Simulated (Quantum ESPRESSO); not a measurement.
**Strain and the band edges of LiF**

Wanted: volume and shear deformation potentials of LiF, with elastic constants from the same runs. The cell was relaxed beforehand at this level; its volume lies 5.3 % under that of the starting entry.

Program: Quantum ESPRESSO 7.5. Level of theory: DFT LDA, scalar-relativistic, plane waves, PseudoDojo stringent norm-conserving pseudopotentials. Results are calculated unless marked as measured.

Most raw output is cut from this account.

## 1. Set-up

It takes space group P6_3mc (No. 186, hexagonal). Conventional cell: a = 3.029 Å, b = 3.029 Å, c = 4.649 Å, α = 90.00°, β = 90.00°, γ = 120.00°. Li has 4 F at 1.82 to 1.83 Å nearest. Nearest to F lie 4 Li at 1.82 to 1.83 Å. Farther neighbours and most contacts between anions are not listed.

## 2. Ground state

The self-consistent density of the unstrained cell, on which its band runs build.

The input, scf.in:

```
&CONTROL
  calculation = 'scf'
  prefix      = 'x'
  outdir      = './tmp'
  pseudo_dir  = './pseudo'
  tprnfor     = .true.
  tstress     = .true.
/
&SYSTEM
  ibrav       = 0
  nat         = 4
  ntyp        = 2
  ecutwfc     = 96.0
  occupations = 'fixed'
  nbnd        = 12
/
&ELECTRONS
  conv_thr         = 1.0d-12
  mixing_beta      = 0.7
  electron_maxstep = 100
/
ATOMIC_SPECIES
 Li      6.9400  Li.upf
 F      18.9984  F.upf
CELL_PARAMETERS angstrom
     3.028926639    0.000000000    0.000000000
    -1.514463319    2.623127416    0.000000000
     0.000000000    0.000000000    4.648956486
ATOMIC_POSITIONS crystal
 Li     0.333333333   0.666666667   0.384222858
 Li     0.666666667   0.333333333   0.884222858
 F      0.333333333   0.666666667   0.990775142
 F      0.666666667   0.333333333   0.490775142
K_POINTS automatic
 9 9 4 0 0 0
```

Started as:

```console
> OMP_NUM_THREADS=1 mpirun -n 4 pw.x -nk 4 -in scf.in > scf.out
```

Elapsed: 7.2 s, on 4 MPI ranks of Arm Neoverse V1, shared host; peak memory 0.08 GiB.

A gap read on the k-mesh alone can miss the band edges.

This step gave:

```yaml
free_energy: -1737.5177 eV
energy_per_atom: -434.3794 eV
volume_per_atom: 9.234 Å³
pressure: -0.01867 GPa
gap_on_the_ground_state_mesh: 7.873 eV
```

At this level the gap is 7.87 eV on the k-mesh of the self-consistent run, which can miss the band edges.

## 3. Effective masses

The curvature is taken from levels at small steps around each extremum, in 13 directions and at two step lengths.

The input, bands.in:

```
&CONTROL
  verbosity = 'high'
  calculation = 'bands'
  prefix      = 'x'
  outdir      = './tmp'
  pseudo_dir  = './pseudo'
/
&SYSTEM
  nbnd = 20
  ibrav       = 0
  nat         = 4
  ntyp        = 2
  ecutwfc     = 96.0
  occupations = 'fixed'
/
&ELECTRONS
  diago_full_acc = .true.
  diago_thr_init = 1.0d-9
  conv_thr         = 1.0d-12
  mixing_beta      = 0.7
  electron_maxstep = 100
/
ATOMIC_SPECIES
 Li      6.9400  Li.upf
 F      18.9984  F.upf
CELL_PARAMETERS angstrom
     3.028926639    0.000000000    0.000000000
    -1.514463319    2.623127416    0.000000000
     0.000000000    0.000000000    4.648956486
ATOMIC_POSITIONS crystal
 Li     0.333333333   0.666666667   0.384222858
 Li     0.666666667   0.333333333   0.884222858
 F      0.333333333   0.666666667   0.990775142
 F      0.666666667   0.333333333   0.490775142
K_POINTS crystal
 106
   0.000000000  0.000000000  0.000000000 1
   0.003856549 -0.001928275  0.000000000 1
   0.000000000  0.003339870  0.000000000 1
   0.000000000  0.000000000  0.005919235 1
   0.002726992  0.000998148  0.000000000 1
   0.002726992 -0.003725140  0.000000000 1
   0.002726992 -0.001363496  0.004185531 1
   0.002726992 -0.001363496 -0.004185531 1
      [... 98 more points cut here ...]
```

Started as:

```console
> OMP_NUM_THREADS=1 mpirun -n 4 pw.x -nk 4 -in bands.in > bands.out
```

The job ended after 15 s (4 MPI ranks; peak memory 0.09 GiB; 59 s of CPU time).

This step gave:

| Quantity | Value |
| --- | --- |
| gap | 7.873 eV |
| least direct gap at the extrema | 7.873 eV |

Principal masses from central differences at 0.008 and 0.03 1/Å; none where several bands meet, where no mass tensor could be fitted or where the gap at the point is too small for a parabola; 0.04 and 0.08 1/Å away from Γ, extrapolated to zero step, since the plane-wave count jumps with k. Band extrema:

```tsv
band	point	k1	k2	k3	valleys in the zone	degeneracy	E - E_VBM (eV)	direct gap there (eV)	m1 (m_e)	m2 (m_e)	m3 (m_e)	DOS mass of one valley (m_e)	conductivity mass (m_e)	non-parabolicity (1/eV)
conduction	Γ	0	0	0	1	1	7.873	7.873	0.853	0.887	0.887	0.876	0.875	-
valence	Γ	0	0	0	1	1	0	7.873	0.999	6.31	6.31	3.41	2.28	-
```

The refined gap is 7.873 eV, within a few meV of the value on the ground-state mesh.

## 4. Ground state of the strained cell: uniform, +1 %

Uniform scaling of the cell gives the volume potentials and the stiffness against it.

The cell differs from the one that the last finished run ended in (a 3.029 → 3.059 Å, b 3.029 → 3.059 Å, c 4.649 → 4.695 Å).

The input, relax.in:

```
&CONTROL
  calculation   = 'relax'
  prefix        = 'x'
  outdir        = './tmp'
  pseudo_dir    = './pseudo'
  tprnfor       = .true.
  tstress       = .true.
  forc_conv_thr = 1.5d-04
  etot_conv_thr = 1.0d-06
  nstep         = 40
/
&SYSTEM
  ibrav       = 0
  nat         = 4
  ntyp        = 2
  ecutwfc     = 96.0
  occupations = 'fixed'
  nbnd        = 12
/
&ELECTRONS
  conv_thr         = 1.0d-10
  mixing_beta      = 0.7
  electron_maxstep = 100
/
&IONS
/
ATOMIC_SPECIES
 Li      6.9400  Li.upf
 F      18.9984  F.upf
CELL_PARAMETERS angstrom
     3.059215906    0.000000000    0.000000000
    -1.529607953    2.649358690    0.000000000
     0.000000000    0.000000000    4.695446051
ATOMIC_POSITIONS crystal
 Li     0.333333333   0.666666667   0.384222858
 Li     0.666666667   0.333333333   0.884222858
 F      0.333333333   0.666666667   0.990775142
 F      0.666666667   0.333333333   0.490775142
K_POINTS automatic
 6 6 4 0 0 0
```

Started as:

```console
> OMP_NUM_THREADS=1 mpirun -n 4 pw.x -nk 4 -in relax.in > relax.out
```

Wall time 16 s (4 MPI ranks); peak memory 0.31 GiB; 62 s of CPU time.

No atom moved by 0.005 Å in the relaxation.

## 5. Strained cell: uniform, +1 %

The levels at the band extrema in this cell.

The input, bands.in:

```
&CONTROL
  verbosity = 'high'
  calculation   = 'bands'
  prefix        = 'x'
  outdir        = './tmp'
  pseudo_dir    = './pseudo'
/
&SYSTEM
  nbnd = 17
  ibrav       = 0
  nat         = 4
  ntyp        = 2
  ecutwfc     = 96.0
  occupations = 'fixed'
/
&ELECTRONS
  diago_full_acc = .true.
  diago_thr_init = 1.0d-9
  conv_thr         = 1.0d-10
  mixing_beta      = 0.7
  electron_maxstep = 100
/
ATOMIC_SPECIES
 Li      6.9400  Li.upf
 F      18.9984  F.upf
CELL_PARAMETERS angstrom
     3.059215906    0.000000000    0.000000000
    -1.529607953    2.649358690    0.000000000
     0.000000000    0.000000000    4.695446051
ATOMIC_POSITIONS crystal
 Li     0.333333333   0.666666667   0.384004053
 Li     0.666666667   0.333333333   0.884004053
 F      0.333333333   0.666666667   0.990993947
 F      0.666666667   0.333333333   0.490993947
K_POINTS crystal
 2
   0.000000000  0.000000000  0.000000000 1
   0.000000000  0.000000000  0.000000000 1
```

Started as:

```console
> OMP_NUM_THREADS=1 mpirun -n 4 pw.x -nk 4 -in bands.in > bands.out
```

It took 1.2 s on 4 MPI ranks; peak memory 0.31 GiB.

From the highest filled level of the list; bands 1 to 10 are filled. Levels at the listed points:

```tsv
k1	k2	k3	band 8 (eV)	band 9 (eV)	band 10 (eV)	band 11 (eV)	band 12 (eV)	band 13 (eV)
0	0	0	-0.232	-0.232	0	7.709	12.09	15.46
0	0	0	-0.232	-0.232	0	7.709	12.09	15.46
```

## 6. Ground state of the strained cell: uniform, -1 %

The opposite sign, so that central differences cancel the even orders.

The cell differs from the one that the last finished run ended in (a 3.059 → 2.999 Å, b 3.059 → 2.999 Å, c 4.695 → 4.602 Å).

Changes to relax.in since step 4:

```diff
@@ -30,5 +30,5 @@
 CELL_PARAMETERS angstrom
-     3.059215906    0.000000000    0.000000000
-    -1.529607953    2.649358690    0.000000000
-     0.000000000    0.000000000    4.695446051
+     2.998637373    0.000000000    0.000000000
+    -1.499318686    2.596896142    0.000000000
+     0.000000000    0.000000000    4.602466921
 ATOMIC_POSITIONS crystal
```

Started as:

```console
> OMP_NUM_THREADS=1 mpirun -n 4 pw.x -nk 4 -in relax.in > relax.out
```

Wall time 12 s (4 MPI ranks); peak memory 0.31 GiB.

No atom moved by 0.005 Å in the relaxation.

## 7. Strained cell: uniform, -1 %

The input, bands.in:

```
&CONTROL
  verbosity = 'high'
  calculation   = 'bands'
  prefix        = 'x'
  outdir        = './tmp'
  pseudo_dir    = './pseudo'
/
&SYSTEM
  nbnd = 17
  ibrav       = 0
  nat         = 4
  ntyp        = 2
  ecutwfc     = 96.0
  occupations = 'fixed'
/
&ELECTRONS
  diago_full_acc = .true.
  diago_thr_init = 1.0d-9
  conv_thr         = 1.0d-10
  mixing_beta      = 0.7
  electron_maxstep = 100
/
ATOMIC_SPECIES
 Li      6.9400  Li.upf
 F      18.9984  F.upf
CELL_PARAMETERS angstrom
     2.998637373    0.000000000    0.000000000
    -1.499318686    2.596896142    0.000000000
     0.000000000    0.000000000    4.602466921
ATOMIC_POSITIONS crystal
 Li     0.333333333   0.666666667   0.384372862
 Li     0.666666667   0.333333333   0.884372862
 F      0.333333333   0.666666667   0.990625138
 F      0.666666667   0.333333333   0.490625138
K_POINTS crystal
 2
   0.000000000  0.000000000  0.000000000 1
   0.000000000  0.000000000  0.000000000 1
```

Started as:

```console
> OMP_NUM_THREADS=1 mpirun -n 4 pw.x -nk 4 -in bands.in > bands.out
```

Elapsed: 1.1 s, on 4 MPI ranks; peak memory 0.31 GiB.

From the highest filled level of the list; bands 1 to 10 are filled. Levels at the listed points:

```tsv
k1	k2	k3	band 8 (eV)	band 9 (eV)	band 10 (eV)	band 11 (eV)	band 12 (eV)	band 13 (eV)
0	0	0	-0.2554	-0.2554	0	8.045	12.49	16.07
0	0	0	-0.2554	-0.2554	0	8.045	12.49	16.07
```

## 8. Ground state of the strained cell: along x, +1 %

A stretch along x gives the potentials and stresses for that axis.

The cell differs from the one that the last finished run ended in (a 2.999 → 3.059 Å, b 2.999 → 3.037 Å, c 4.602 → 4.649 Å, γ 120.0 → 120.2°).

Changes to relax.in since step 6:

```diff
@@ -30,5 +30,5 @@
 CELL_PARAMETERS angstrom
-     2.998637373    0.000000000    0.000000000
-    -1.499318686    2.596896142    0.000000000
-     0.000000000    0.000000000    4.602466921
+     3.059215906    0.000000000    0.000000000
+    -1.529607953    2.623127416    0.000000000
+     0.000000000    0.000000000    4.648956486
 ATOMIC_POSITIONS crystal
```

Started as:

```console
> OMP_NUM_THREADS=1 mpirun -n 4 pw.x -nk 4 -in relax.in > relax.out
```

Elapsed: 30 s, on 4 MPI ranks; peak memory 0.31 GiB; 2 min of CPU time.

Relaxation path:

```tsv
step	energy less that of the first step (eV)	largest force (eV/Å)
1	0.0000	0.0419
2	-0.0001	0.0348
3	-0.0002	0.0270
4	-0.0003	0.0155
5	-0.0004	0.0032
6	-0.0004	0.0028
```

Final coordinates:

```cif
data_structure
_symmetry_space_group_name_H-M 'P 1'
_symmetry_Int_Tables_number 1
_cell_length_a 3.0592
_cell_length_b 3.0365
_cell_length_c 4.6490
_cell_angle_alpha 90.000
_cell_angle_beta 90.000
_cell_angle_gamma 120.247
_cell_volume 37.31
loop_
_atom_site_label
_atom_site_type_symbol
_atom_site_fract_x
_atom_site_fract_y
_atom_site_fract_z
_atom_site_occupancy
Li1 Li 0.33259 0.66519 0.38479 1
Li2 Li 0.66741 0.33481 0.88479 1
F3 F 0.33249 0.66498 0.99021 1
F4 F 0.66751 0.33502 0.49021 1
```

From the first step to the last the energy fell by 0.000 eV, and the largest move was 0.005 Å (F3 and 1 other atom alike).

## 9. Strained cell: along x, +1 %

The input, bands.in:

```
&CONTROL
  verbosity = 'high'
  calculation   = 'bands'
  prefix        = 'x'
  outdir        = './tmp'
  pseudo_dir    = './pseudo'
/
&SYSTEM
  nbnd = 17
  ibrav       = 0
  nat         = 4
  ntyp        = 2
  ecutwfc     = 96.0
  occupations = 'fixed'
/
&ELECTRONS
  diago_full_acc = .true.
  diago_thr_init = 1.0d-9
  conv_thr         = 1.0d-10
  mixing_beta      = 0.7
  electron_maxstep = 100
/
ATOMIC_SPECIES
 Li      6.9400  Li.upf
 F      18.9984  F.upf
CELL_PARAMETERS angstrom
     3.059215906    0.000000000    0.000000000
    -1.529607953    2.623127416    0.000000000
     0.000000000    0.000000000    4.648956486
ATOMIC_POSITIONS crystal
 Li     0.332594382   0.665188765   0.384790208
 Li     0.667405618   0.334811235   0.884790208
 F      0.332492074   0.664984149   0.990207792
 F      0.667507926   0.335015851   0.490207792
K_POINTS crystal
 2
   0.000000000  0.000000000  0.000000000 1
   0.000000000  0.000000000  0.000000000 1
```

Started as:

```console
> OMP_NUM_THREADS=1 mpirun -n 4 pw.x -nk 4 -in bands.in > bands.out
```

Elapsed: 1.2 s, on 4 MPI ranks; peak memory 0.31 GiB.

From the highest filled level of the list; bands 1 to 10 are filled. Levels at the listed points:

```tsv
k1	k2	k3	band 8 (eV)	band 9 (eV)	band 10 (eV)	band 11 (eV)	band 12 (eV)	band 13 (eV)
0	0	0	-0.2692	-0.2414	0	7.806	12.24	15.67
0	0	0	-0.2692	-0.2414	0	7.806	12.24	15.67
```

## 10. Ground state of the strained cell: along x, -1 %

The same strain reversed: the difference of the two runs gives the linear term.

The cell differs from the one that the last finished run ended in (a 3.059 → 2.999 Å, b 3.037 → 3.021 Å, γ 120.2 → 119.8°).

Changes to relax.in since step 8:

```diff
@@ -30,4 +30,4 @@
 CELL_PARAMETERS angstrom
-     3.059215906    0.000000000    0.000000000
-    -1.529607953    2.623127416    0.000000000
+     2.998637373    0.000000000    0.000000000
+    -1.499318686    2.623127416    0.000000000
      0.000000000    0.000000000    4.648956486
```

Started as:

```console
> OMP_NUM_THREADS=1 mpirun -n 4 pw.x -nk 4 -in relax.in > relax.out
```

It took 27 s on 4 MPI ranks; peak memory 0.31 GiB.

Step by step:

```tsv
step	energy less that of the first step (eV)	largest force (eV/Å)
1	0.0000	0.0461
2	-0.0001	0.0376
3	-0.0003	0.0283
4	-0.0004	0.0145
5	-0.0004	0.0034
6	-0.0004	0.0029
```

From the first step to the last the energy fell by 0.000 eV, and the largest move was 0.005 Å (F3 and 1 other atom alike).

## 11. Strained cell: along x, -1 %

Changes to bands.in since step 9:

```diff
@@ -26,10 +26,10 @@
 CELL_PARAMETERS angstrom
-     3.059215906    0.000000000    0.000000000
-    -1.529607953    2.623127416    0.000000000
+     2.998637373    0.000000000    0.000000000
+    -1.499318686    2.623127416    0.000000000
      0.000000000    0.000000000    4.648956486
 ATOMIC_POSITIONS crystal
- Li     0.332594382   0.665188765   0.384790208
- Li     0.667405618   0.334811235   0.884790208
- F      0.332492074   0.664984149   0.990207792
- F      0.667507926   0.335015851   0.490207792
+ Li     0.334082774   0.668165549   0.383650337
+ Li     0.665917226   0.331834451   0.883650337
+ F      0.334179280   0.668358560   0.991347663
+ F      0.665820720   0.331641440   0.491347663
 K_POINTS crystal
```

Started as:

```console
> OMP_NUM_THREADS=1 mpirun -n 4 pw.x -nk 4 -in bands.in > bands.out
```

Wall time 1.1 s (4 MPI ranks); peak memory 0.31 GiB.

From the highest filled level of the list; bands 1 to 10 are filled. Levels at the listed points:

```tsv
k1	k2	k3	band 8 (eV)	band 9 (eV)	band 10 (eV)	band 11 (eV)	band 12 (eV)	band 13 (eV)
0	0	0	-0.2464	-0.216	0	7.942	12.34	15.84
0	0	0	-0.2464	-0.216	0	7.942	12.34	15.84
```

## 12. Ground state of the strained cell: along z, +1 %

A stretch along z gives the potentials and stresses for that axis.

The cell differs from the one that the last finished run ended in (a 2.999 → 3.029 Å, b 3.021 → 3.029 Å, c 4.649 → 4.695 Å, γ 119.8 → 120.0°).

Changes to relax.in since step 10:

```diff
@@ -30,5 +30,5 @@
 CELL_PARAMETERS angstrom
-     2.998637373    0.000000000    0.000000000
-    -1.499318686    2.623127416    0.000000000
-     0.000000000    0.000000000    4.648956486
+     3.028926639    0.000000000    0.000000000
+    -1.514463319    2.623127416    0.000000000
+     0.000000000    0.000000000    4.695446051
 ATOMIC_POSITIONS crystal
```

Started as:

```console
> OMP_NUM_THREADS=1 mpirun -n 4 pw.x -nk 4 -in relax.in > relax.out
```

Wall time 19 s (4 MPI ranks); peak memory 0.31 GiB; 76 s of CPU time.

(Part 1 of 2 ends here.)

[Launcher and loader lines and one remark on files are left out of these logs.]

[Logs are printed without paths, hosts, clocks, repeated set-up lines and the standing remarks that a program may print on its own settings, such as how far it seeks lower states.]

[Hosts, paths, dates, database ids (printed as entryN), source tags and the programs' standing remarks are cut or masked in the printed files.]
